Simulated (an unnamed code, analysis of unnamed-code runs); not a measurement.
# Charge state +1 of V_P in AlP (F-43m), part 2 of 2

How does the lattice of AlP (F-43m) respond to V_P at charge +1, and which states lie at the filling edge? The model is a cell of 250 host atoms with 1 P taken out.

unnamed code; plane-wave PAW DFT, LDA; relaxation and single points of a defect supercell at fixed charge in a uniform background.

So far: Set-up; Relaxation, LDA.

## (3) Single point on the relaxed structure

Level of this step: plane-wave PAW DFT, LDA; single point of a charged defect supercell on the structure relaxed with LDA (unnamed code).

This run also reports how far each state near the gap is spread.

Contents of qp1.point/input.yaml:

```yaml
crystal:
  checkpoint: "../qp1.relax_smeared.run"
  host: checkpoint
total_charge: 1
basis:
  ecutwfc: 420
  xc_grid: 2
hamiltonian:
  xc: lda
kpoints:
  mp_grid: { grid: [1, 1, 1] }
scf:
  occupations: { method: fermi_dirac, width: 0.01 }
  max_iter: 80
output:
  forces: true
  eigenvalues: true
  charged_corrections:
    epsilon: 8.28
    static_epsilon: 10.4
    defect_position: [0.25, 0.65, 0.45]
  eigenstates: { localisation: true }
  populations: true
  band_densities: [{ bands: [v1, v1] }, { bands: [c1, c1] }]
  write_density: true
  write_potential: true
  volumetric_format: npy
checkpoint:
  write: "../qp1.point.run"
  compress: false
  write_wavefunctions: false
  write_every: 100000
```

Command:

```bash
$ dft run input.yaml --threads 4 --pin off --max-ram 18841MiB --backend cpu --events-out ev --progress --plain --runs-dir out
```

Numbers of over 12 decimals in the logs are rounded to 6 here.

What it wrote:

```text
[...]
crystal.checkpoint: the structure is that of <dir>, a `relax` run, at its step 5: its result, under lda at a charge of 1 e; 249 atoms read, 0 with a starting moment; no density is read with it (checkpoint.read); crystal.structure_sha256 for this input is
[...]
Crystal: 249 atoms, lattice volume = 5013.590 Å³
Basis set: ecut = 420 eV, 98069 PW (Γ), exchange–correlation on 270×270×270 points (8 copies of the dense FFT grid, shifted against one another)
Bands: 746, of which v1, the nominal top of the filled ones, is band 497 counted from 1 (496 counted from 0)
Symmetry: 1 space group operations
[...]
k-points: 1
[...]
SCF iter   1: F=—  HF=-154278.187464 eV  |F-HF|=—  |Δ(HF+E_count)|=         —  Δρ=3.95e-3  dr2=1.13e0  ethr=1.77e-3  ⟨swp⟩=8.0  Hψ=3979  notcnv=0  defer=143
[...]
SCF iter   8: F=-154277.912133 eV  HF=-154277.912133 eV  |F-HF|=9.28e-9  |Δ(HF+E_count)|=   7.33e-8  Δρ=3.82e-7  dr2=1.60e-8  ethr=1.01e-11  ⟨swp⟩=33.0  Hψ=9518  notcnv=0
SCF 1 converged in 8 iterations: F = -154277.912133 eV  dr2 = 1.60e-8
[...]
SCF converged after 8 iterations
Free energy (F): -154277.912133 eV
[...]
Internal energy: -154277.912133 eV  (E = F + TS)
E sigma→0 (E₀):  -154277.912133 eV
Fermi energy:    5.812941 eV
[...]
--- Forces (eV/Å), atoms counted from 1 ---
  atom   1  Al    -0.00274078    -0.00131221     0.00007778
  atom   2  P      0.00256649    -0.00237812     0.00144242
  [... 33 atoms left out ...]
  atom  36  P     -0.00252017     0.00212038     0.00327848
  [... 9 atoms left out ...]
  atom  46  P      0.00355307     0.00123198    -0.00209779
  [... 29 atoms left out ...]
  atom  76  P     -0.00034826    -0.00383993    -0.00090775
  [... 1 atom left out ...]
  atom  78  P      0.00050408     0.00100295    -0.00210280
  [... 5 atoms left out ...]
  atom  84  P      0.00195370     0.00178982    -0.00167699
  atom  85  Al    -0.00642894    -0.00879591    -0.00746806
  atom  86  Al     0.00545452     0.00423523    -0.00322498
  [... 6 atoms left out ...]
  atom  93  P      0.00125975    -0.00061926    -0.00405005
  atom  94  Al     0.00922145    -0.00659246     0.00535379
  [... 39 atoms left out ...]
  atom 134  Al    -0.00304379     0.00387773     0.00744625
  [... 115 atoms left out ...]
  max |Σ_I F_I| component: 2.48e-6 eV/Å
--- Charged-cell corrections in eV (Makov–Payne, q = +1.000 e, ε = 8.280 of the electrons, 10.400 with the ions) ---
[...]
E_corr1          = +0.146740  (monopole, q²α_M/2εL)
  F Makov-Payne    = n/a  (the rows are of the electrons' constant alone; dft place-levels tells what screens the charge)
[...]
--- Band table (eV) ---
[...]
--- Löwdin populations: 249 sites ---
  site symbol       q [e]
     0     Al      2.6154
     1      P      5.3212
  [... 33 atoms left out ...]
    35      P      5.3037
  [... 9 atoms left out ...]
    45      P      5.3037
  [... 29 atoms left out ...]
    75      P      5.3037
  [... 1 atom left out ...]
    77      P      5.3038
  [... 5 atoms left out ...]
    83      P      5.3037
    84     Al      2.6873
    85     Al      2.6858
  [... 6 atoms left out ...]
    92      P      5.3037
    93     Al      2.6881
  [... 39 atoms left out ...]
   133     Al      2.6857
  [... 115 atoms left out ...]
  spilling = 0.007250 (of n_electrons = 994.000000)
--- Band densities, each state counted as filled ---
  window                                       electrons  max residual (eV)  cut levels
  bands: [v1, v1]                               2.000000             2.1e-9           1
  bands: [c1, c1]                               2.000000             8.4e-5           1
```

Elapsed: 4.3 min, on 4 threads of Arm Neoverse V1, shared host; peak memory 7.8 GiB; 17 min of CPU time.

The column dr2 measures how far the density is from self-consistency, as an energy; F and HF (Harris–Foulkes) agree once it is small.

States next to the filling edge at the first k-point, on the run's own zero (eigenstates.tsv). The participation number counts the atoms that a state is spread over, of 249; bands count from 0.

```
spin  band  energy (eV)  occupation  participation  largest share on  share
both   491        4.664        2.00          135.4              P211   0.02
both   492        4.669        2.00          120.6               P56   0.02
both   493        4.669        2.00          120.5               P82   0.02
both   494        4.972        2.00          175.2              P169   0.01
both   495        4.972        2.00          177.1              P209   0.01
both   496        4.972        2.00          175.6              P219   0.01
both   497        6.655        0.00          193.7              Al94   0.01
both   498        6.655        0.00          193.7             Al132   0.01
both   499        6.663        0.00          204.2              Al23   0.01
both   500        6.663        0.00          195.3              Al23   0.01
both   501        6.663        0.00          188.6              Al23   0.01
```

Under LDA at the zone centre alone, the highest filled state is spread over 176 of 249 atoms, and the lowest empty one, 1.68 eV above it, is spread over 194 of 249 atoms.

Valence electrons by atom (Löwdin), nearest atoms first, with the excess over far atoms of the same element, which can also hold differences between inequivalent host sites (the log counts sites from 0):

```
 atom  distance from the centre (Å)  electrons  excess
 Al85                          2.28      2.687   0.072
 Al94                          2.28      2.688   0.073
 Al86                          2.29      2.686   0.070
Al134                          2.29      2.686   0.070
  P36                          3.80      5.304  -0.017
  P84                          3.80      5.304  -0.017
  P46                          3.80      5.304  -0.017
  P76                          3.80      5.304  -0.017
```

Smooth density of the highest filled band in the ac plane at fractional y = 0.650, through the centre, with atoms of P within 0.45 Å of it.

Values in units of 1e-3 Å⁻³, 13 rows by 16 columns, each cell a mean:
```
0.2 0.2 0.2 0.1 0.2 0.1 0.2 0.2 0.3 0.2 0.1 0.3 0.4 0.1 0.1 0.2
1.0 0.7 0.2 0.5 1.0 0.6 0.1 0.7 1.2 0.7 0.1 0.7 1.1 0.7 0.1 0.6
0.8 0.8 0.7 0.1 0.5 0.9 0.7 0.2 0.8 1.2 0.6 0.4 1.1 1.0 0.4 0.5
0.1 0.1 0.0 0.1 0.1 0.0 0.0 0.5 0.7 0.1 0.1 0.6 0.9 0.1 0.1 0.5
0.5 0.4 0.2 0.2 0.4 0.5 0.2 0.4 0.9 1.0 0.3 0.6 1.2 1.1 0.2 0.6
0.3 0.2 0.2 0.2 0.2 0.2 0.2 0.1 0.3 0.5 0.3 0.2 0.5 0.5 0.2 0.3
0.6 0.2 0.1 0.1 0.1 0.1 0.1 0.3 0.6 0.1 0.0 0.7 1.2 0.2 0.0 0.8
0.2 0.4 0.2 0.2 0.1 0.0 0.2 0.2 0.3 0.4 0.1 0.3 0.8 1.0 0.2 0.3
0.5 0.1 0.1 0.1 0.2 0.1 0.1 0.2 0.1 0.1 0.0 0.4 0.4 0.1 0.1 0.5
1.1 0.8 0.3 0.2 0.4 0.4 0.2 0.3 0.5 0.4 0.1 0.6 1.1 0.7 0.1 0.9
0.3 0.7 0.5 0.1 0.1 0.2 0.3 0.1 0.4 0.1 0.0 0.2 0.7 0.6 0.2 0.2
1.1 0.4 0.0 0.4 0.7 0.2 0.0 0.4 0.7 0.2 0.0 0.4 0.7 0.3 0.1 0.7
1.2 1.3 0.8 0.3 0.8 1.2 0.7 0.5 1.0 1.1 0.4 0.7 1.2 0.9 0.2 0.9
```
Columns run along a (16.0 Å, from fractional 0.00 to 0.83 of the cell), rows up along c (19.2 Å). Atoms in or near the plane, at fractional coordinates: P at (0.05, 0.05), P at (0.05, 0.25), P at (0.05, 0.45), P at (0.05, 0.65), P at (0.05, 0.85), P at (0.25, 0.05), P at (0.25, 0.25), P at (0.25, 0.65), P at (0.25, 0.85), P at (0.45, 0.05), P at (0.45, 0.25), P at (0.45, 0.45), P at (0.45, 0.65), P at (0.45, 0.85) and more.

Smooth density of the lowest empty band in the ac plane at fractional y = 0.650, through the centre, with atoms of P within 0.45 Å of it.

Ten steps, logarithmic in the rise over the least value, from '0' (0.00 × 1e-3 Å⁻³) to '9' (1.75 × 1e-3 Å⁻³), each cell a mean:
```
12222234577876434678998864457899987532577876
23344433224666542245677766556677776532346665
55543345566532222222455335566654335543223332
24444235666751466666556425655555554455566666
65566545777543345788886435642232135543578887
76433224677766654347898865565542145555578998
45531000245544566654567766566654335566666777
67787544446876666777777653456655555555665445
78767777877775687777766546677876434443578877
55776557999864677556655577767899865555578998
52245555789876555532457777654468887532357888
76655565555555555555567776666533677532223577
77776445543100134555468776556664245522455435
46777656776520013577756678744666435542577764
76677668999875334679998777655677766765246776
66421246789876555567899865311356665665423566
34542001357764455655446775300024543344432256
55466522246875776544577678742234664344443125
35545445666676787543357877755666554455322202
12343235678754466776666776534678764334332111
11234455666666666777655777666666666654443201
65322234567644555666775577666555336765432113
66446532234641233234567557754322333554211246
24446766665542367777777754677777777512456666
```
Columns run along a (16.0 Å, from fractional 0.00 to 0.83 of the cell), rows up along c (19.2 Å). Atoms in or near the plane, at fractional coordinates: P at (0.05, 0.05), P at (0.05, 0.25), P at (0.05, 0.45), P at (0.05, 0.65), P at (0.05, 0.85), P at (0.25, 0.05), P at (0.25, 0.25), P at (0.25, 0.65), P at (0.25, 0.85), P at (0.45, 0.05), P at (0.45, 0.25), P at (0.45, 0.45), P at (0.45, 0.65), P at (0.45, 0.85) and more.

Valence density in the ac plane at fractional y = 0.650, through the centre, with atoms of P within 0.45 Å of it. It is the smooth field of the valence electrons, not physical close to the nuclei.

Ten even steps from '0' (0.04 e/Å³) to '9' (0.70 e/Å³), each cell a mean:
```
22222222211222222222112222222211222222222112
44210000123432100001244310000013442100001234
89863100025998520001369975200014898641000258
88338731125962596211369526852113783387311248
46778863212477787532235777864212367788632124
22221111111222111111122221111111222111111122
45310000023542100001245421000013553200000245
89875200025987641001379876310014897752000259
79438842124873497321259636963113794389421248
35677754222467776432124667764212356677532123
22111111111111111111222211111112221111111222
67531000000000000001357631000013675210000246
88666410000000000001379666410014886663100259
58748963211000000011359747963223696489521247
23455543211110000011123455543211235555432112
32110000123321000001233210000112321100001223
78741000024886310001368752000014787410000257
88457421125963674101378447621014884574201259
58868963223687698532248868963223587689632236
23344432211223333322122333332211233444322112
33210000123331000001233210000013332100001233
79852000025897420001369863100014798520000258
87348621125962585211369437731114873486211259
47878963223588798532236878974222478789632235
```
Columns run along a (16.0 Å, from fractional 0.00 to 0.83 of the cell), rows up along c (19.2 Å). Atoms in or near the plane, at fractional coordinates: P at (0.05, 0.05), P at (0.05, 0.25), P at (0.05, 0.45), P at (0.05, 0.65), P at (0.05, 0.85), P at (0.25, 0.05), P at (0.25, 0.25), P at (0.25, 0.65), P at (0.25, 0.85), P at (0.45, 0.05), P at (0.45, 0.25), P at (0.45, 0.45), P at (0.45, 0.65), P at (0.45, 0.85) and more.

From the caveats of place-levels on the LDA run of this state at the zone centre alone, each cut to its opening words:

- charge +1: it parts from the run at its places by a charge that spreads by about 7.1 Å along one vector (2.7 Å or more is wide), by its potential at epsilon 8.28, taken [...]
- charge +1: its only k-point is the zone centre, where a defect's energies can be off by tenths of an eV or more

## (4) Summary of results

```json
{"charge": "+1", "total moment": "none, the run has no spin polarisation", "energy gained in the first finished relaxation of this state as set up": "3.69 eV, from the randomly displaced start", "largest displacement from the ideal sites": "0.07 Å", "atoms nearest to the centre": "Al 2.28, Al 2.28, Al 2.29, Al 2.29, P 3.80, P 3.80, P 3.80, P 3.80, P 3.80, P 3.80, P 3.80, P 3.80, P 3.80, P 3.80 Å", "highest filled state at the first k-point": "spread over 176 of 249 atoms", "lowest empty state at the first k-point": "1.68 eV above it, spread over 194 of 249 atoms"}
```

In words: At charge +1 the cell relaxes by 3.69 eV from its start (a figure that depends in part on that start) in its first finished relaxation; after the last one (LDA) atoms stand up to 0.07 Å from the ideal sites; at the first k-point the highest filled state is spread over 176 of 249 atoms and the lowest empty one lies 1.68 eV above it. place-levels (LDA) holds charge +1 at 0 μB, and puts (+1/0) at 1.41 eV (with band filling) above the valence top, with a gap of 1.41 eV. The energy fell by 3.690 eV from the randomly displaced start; against the sites as typed, Al94 ends farthest off, by 0.07 Å, once the mean shift is taken out. Against a neutral run at the same places, place-levels reads the difference in charge as wide (7.15 Å where it is widest against the cell, wide from 2.72 Å); the carrier so read can be that of either run. Keep in mind: LDA makes the gap too small and tends to spread out bound carriers.

[Logs are printed without paths, hosts, clocks, repeated set-up lines and the standing remarks that a program may print on its own settings, such as how far it seeks lower states.]

[Hosts, paths, dates, database ids (printed as entryN), source tags and the programs' standing remarks are cut or masked in the printed files.]

[A defect's name tells the site on which it was built; relaxed atoms can leave that site.]

[For some hosts the program warned that the k-mesh of the response run may be too coarse for force constants and the static dielectric constant; such warnings are not shown here.]
